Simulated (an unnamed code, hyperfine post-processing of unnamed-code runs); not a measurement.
# Muon sites in LaCl3, part 2 of 2

Aim: the sites at which an implanted muon comes to rest in LaCl3, and what a muon-spin experiment would see there. The muon is a hydrogen atom in the runs.

unnamed code; PBE.

So far. Step 3 (Start at (0.004, 0.009, -0.002), neutral cell): Nearest to the muon at the end: Cl 2.88 Å, Cl 2.88 Å, Cl 2.90 Å, Cl 2.92 Å, Cl 2.94 Å, Cl 2.94 Å. The cell keeps 1.00 μB; muon coupling A_iso 4618 MHz. Step 4 (Start at (0.822, 0.860, 0.140), cell charge +1): Nearest to the muon at the end: Cl 1.30 Å, Cl 3.01 Å, Cl 3.07 Å, Cl 3.26 Å, Cl 3.32 Å, Cl 3.37 Å. The second moment of the nuclear dipoles gives a zero-field width Δ of 0.170 μs⁻¹.

## Step 5: Start at (0.825, 0.890, 0.130), neutral cell

Level of this step: DFT, PBE, plane-wave PAW, PAW set soft_2, collinear spin, scalar-relativistic (unnamed code).

The electron is added to the relaxed positive state, to see whether it binds there.

File input.yaml:

```yaml
crystal:
  lattice:
    - [3.77200621, -6.5333064, 0.0]
    - [3.77200621, 6.5333064, 0.0]
    - [0.0, 0.0, 8.74336148]
  atoms:
    - { symbol: La, position: [0.6751842469, 0.3107037512, 0.1257326438] }
    - { symbol: La, position: [0.656979631, 0.3330460765, 0.6256518709] }
    - { symbol: La, position: [0.3178192271, 0.6643255196, 0.386927733] }
    - { symbol: La, position: [0.3177224425, 0.6649986434, 0.8640787676] }
    - { symbol: Cl, position: [0.6505582228, 0.7191090152, 0.1258734506] }
    - { symbol: Cl, position: [0.6013517286, 0.69306192, 0.6256061597] }
    - { symbol: Cl, position: [0.3987760159, 0.314626669, 0.3618603032] }
    - { symbol: Cl, position: [0.3993767046, 0.3156250091, 0.8898231261] }
    - { symbol: Cl, position: [0.6941806825, 0.0757181105, 0.3795388717] }
    - { symbol: Cl, position: [0.6940368014, 0.0759531427, 0.8716239689] }
    - { symbol: Cl, position: [0.0986944491, 0.389233094, 0.1255427927] }
    - { symbol: Cl, position: [0.0784024566, 0.3816065998, 0.6256449761] }
    - { symbol: Cl, position: [0.3050550405, 0.9045400813, 0.1256569324] }
    - { symbol: Cl, position: [0.2900179497, 0.9186122952, 0.6254616679] }
    - { symbol: Cl, position: [0.9093975383, 0.604176634, 0.3746174881] }
    - { symbol: Cl, position: [0.9093701012, 0.6043091704, 0.8766438311] }
    - { symbol: H, position: [0.8249667614, 0.8903742681, 0.1297754164], spin: 0.8 }
magnetization:
  spin_polarized: true
kpoints:
  mp_grid: { grid: [2, 2, 2] }
scf:
  lower_state_search: "off"
  occupations: { method: fermi_dirac, width: 0.02 }
hamiltonian:
  xc: pbe
output:
  efg:
    contact_densities: true
    quadrupole_moments_barn: { La: 0.206, Cl: -0.08112 }
  forces: true
# [... lines on directions and stored grids left out ...]
relax:
  f_tol: 0.03
  max_steps: 35
```

On the command line:

```bash
dft run input.yaml --threads 4 --pin off --max-ram 8192MiB --backend cpu --events-out ev --progress --plain --runs-dir out
```

Numbers of over 12 decimals in the logs are rounded to 6 here.

The log of the run:

```text
[...]
Crystal: 17 atoms, lattice volume = 430.937 Å³
Basis set: ecut = 420 eV, 8429 PW (Γ), exchange–correlation on 108×108×120 points (8 copies of the dense FFT grid, shifted against one another)
Bands: 82, of which v1, the nominal top of the filled ones, is band 65 counted from 1 (64 counted from 0)
Symmetry: 1 space group operations
[...]
k-points: 8
[...]
Starting moments: Σ|m| = 0.8 μB on 1 of 17 sites
[...]
SCF iter   1: F=—  HF=-38019.589036 eV  |F-HF|=—  |Δ(HF+E_count)|=         —  Δρ=5.41e-2 (↑5.41e-2 ↓5.39e-2)  dr2=1.20e2  dr2_m=2.10e-1  M=0.007 μB ∫|m|=0.246 μB  β_m=0.30  ethr=3.10e-3  ⟨swp⟩=4.2  Hψ=4612  notcnv=0
[...]
F+E_penalty+E_count = -38006.56390086 eV   max|allowed force component| = 2.016e-2 eV/Å
  atoms:
    - { symbol: La, position: [0.656190, 0.325220, 0.131604] }
    - { symbol: La, position: [0.656177, 0.325075, 0.630855] }
    - { symbol: La, position: [0.322786, 0.658399, 0.382599] }
    - { symbol: La, position: [0.322779, 0.658434, 0.880797] }
    - { symbol: Cl, position: [0.596948, 0.684376, 0.132112] }
    - { symbol: Cl, position: [0.600463, 0.689213, 0.631403] }
    - { symbol: Cl, position: [0.378297, 0.293895, 0.381895] }
    - { symbol: Cl, position: [0.380064, 0.295903, 0.880579] }
    - { symbol: Cl, position: [0.687091, 0.078042, 0.381870] }
    - { symbol: Cl, position: [0.685194, 0.077920, 0.880574] }
    - { symbol: Cl, position: [0.075215, 0.384758, 0.132149] }
    - { symbol: Cl, position: [0.076222, 0.380736, 0.631463] }
    - { symbol: Cl, position: [0.296722, 0.905894, 0.132018] }
    - { symbol: Cl, position: [0.291992, 0.905087, 0.631451] }
    - { symbol: Cl, position: [0.903320, 0.602994, 0.382084] }
    - { symbol: Cl, position: [0.903439, 0.601376, 0.880487] }
    - { symbol: H, position: [0.988993, 0.992697, 0.036119] }
[key lines of the parts left out:]
SCF converged after 3 iterations
Magnetization: 1.0000 μB (65.0000 up, 64.0000 down)
Free energy (F): -38006.563901 eV
Fermi energy:    6.486733 eV
```

It took 3 min on 4 threads of AMD EPYC 7R43, shared host; peak memory 1.5 GiB.

The steps of the relaxation:

```tsv
step	energy less that of the first step (eV)	largest force component (eV/Å)
1	0.0000	0.9913
2	-0.0824	1.1154
3	-0.1527	0.4570
4	-0.1947	0.4004
5	-0.2808	0.6613
6	-0.4221	0.5987
7	-0.5627	0.3552
8	-0.6343	0.1718
9	-0.6538	0.1385
10	-0.6614	0.0290
11	-0.6614	0.0291
12	-0.6619	0.0066
13	-0.6620	0.0041
14	-0.6621	0.0032
15	-0.6626	0.0304
16	-0.6637	0.0527
17	-0.6653	0.0584
18	-0.6670	0.0606
19	-0.6728	0.0202
20	-0.6728	0.0202
```

The atoms that moved most (Å):

```tsv
atom	dx	dy	dz	length
H17	1.005	-0.403	-0.819	1.357
Cl5	-0.333	0.123	0.055	0.359
Cl7	-0.155	-0.002	0.175	0.234
La1	-0.017	0.219	0.051	0.226
Cl11	-0.105	0.124	0.058	0.173
Cl8	-0.147	-0.003	-0.081	0.168
La4	-0.006	-0.076	0.146	0.165
Cl14	-0.044	-0.101	0.052	0.122
```

Final coordinates:

```cif
data_structure
_symmetry_space_group_name_H-M 'P 1'
_symmetry_Int_Tables_number 1
_cell_length_a 7.5440
_cell_length_b 7.5440
_cell_length_c 8.7434
_cell_angle_alpha 90.000
_cell_angle_beta 90.000
_cell_angle_gamma 120.000
_cell_volume 430.94
loop_
_atom_site_label
_atom_site_type_symbol
_atom_site_fract_x
_atom_site_fract_y
_atom_site_fract_z
_atom_site_occupancy
La1 La 0.65619 0.32522 0.13160 1
La2 La 0.65618 0.32508 0.63085 1
La3 La 0.32279 0.65840 0.38260 1
La4 La 0.32278 0.65843 0.88080 1
Cl5 Cl 0.59695 0.68438 0.13211 1
Cl6 Cl 0.60046 0.68921 0.63140 1
Cl7 Cl 0.37830 0.29389 0.38190 1
Cl8 Cl 0.38006 0.29590 0.88058 1
Cl9 Cl 0.68709 0.07804 0.38187 1
Cl10 Cl 0.68519 0.07792 0.88057 1
Cl11 Cl 0.07521 0.38476 0.13215 1
Cl12 Cl 0.07622 0.38074 0.63146 1
Cl13 Cl 0.29672 0.90589 0.13202 1
Cl14 Cl 0.29199 0.90509 0.63145 1
Cl15 Cl 0.90332 0.60299 0.38208 1
Cl16 Cl 0.90344 0.60138 0.88049 1
H17 H 0.98899 0.99270 0.03612 1
```

Nearest to the muon at the end: Cl 2.82 Å, Cl 2.83 Å, Cl 2.84 Å, Cl 3.00 Å, Cl 3.01 Å, Cl 3.01 Å. The cell keeps 1.00 μB; muon coupling A_iso 4615 MHz.

## Step 6: The sites together

```tsv
start	cell charge	energy above the lowest of this charge (eV)	nearest atoms (Å)	A_iso (MHz)	Δ (μs⁻¹)
1	+1	0.00	Cl 1.38, Cl 1.87	-	0.158
1	0	0.00	Cl 2.88, Cl 2.88	4618	-
2	+1	0.02	Cl 1.30, Cl 3.01	-	0.170
2	0	0.00	Cl 2.82, Cl 2.83	4615	-
```

## Step 7: Outcome

```
lowest site found, positive muon : Cl 1.38, Cl 1.87 Å; Δ 0.158 μs⁻¹
lowest site found, muonium       : Cl 2.88, Cl 2.88 Å; A_iso 4618 MHz
```

In words: The positive muon binds to one Cl at 1.38 Å. The lowest neutral state keeps 103 % of free muonium's measured coupling (4463 MHz, which PBE overshoots by a few per cent), a compact atom in a cage. In zero field the polarisation of the positive muon would relax on a scale of 1/Δ = 6.3 μs. Free of nuclear spins, muonium would precess near 14 MHz per mT in a weak transverse field; couplings to neighbouring nuclei split and damp that line. Only a few starting points were tried, so a lower site may exist. The muon is held at rest: its zero-point motion, several tenths of an eV, can reorder sites and changes contact couplings. A charged cell sits in a uniform background, and the muon's images lie only 7.5 Å apart, which can shift site energies by tenths of an eV. Semilocal functionals tend to spread the electron of a neutral centre too far.

[Logs are printed without paths, hosts, clocks, repeated set-up lines and the standing remarks that a program may print on its own settings, such as how far it seeks lower states.]

[Hosts, paths, dates, database ids (printed as entryN), source tags and the programs' standing remarks are cut or masked in the printed files.]
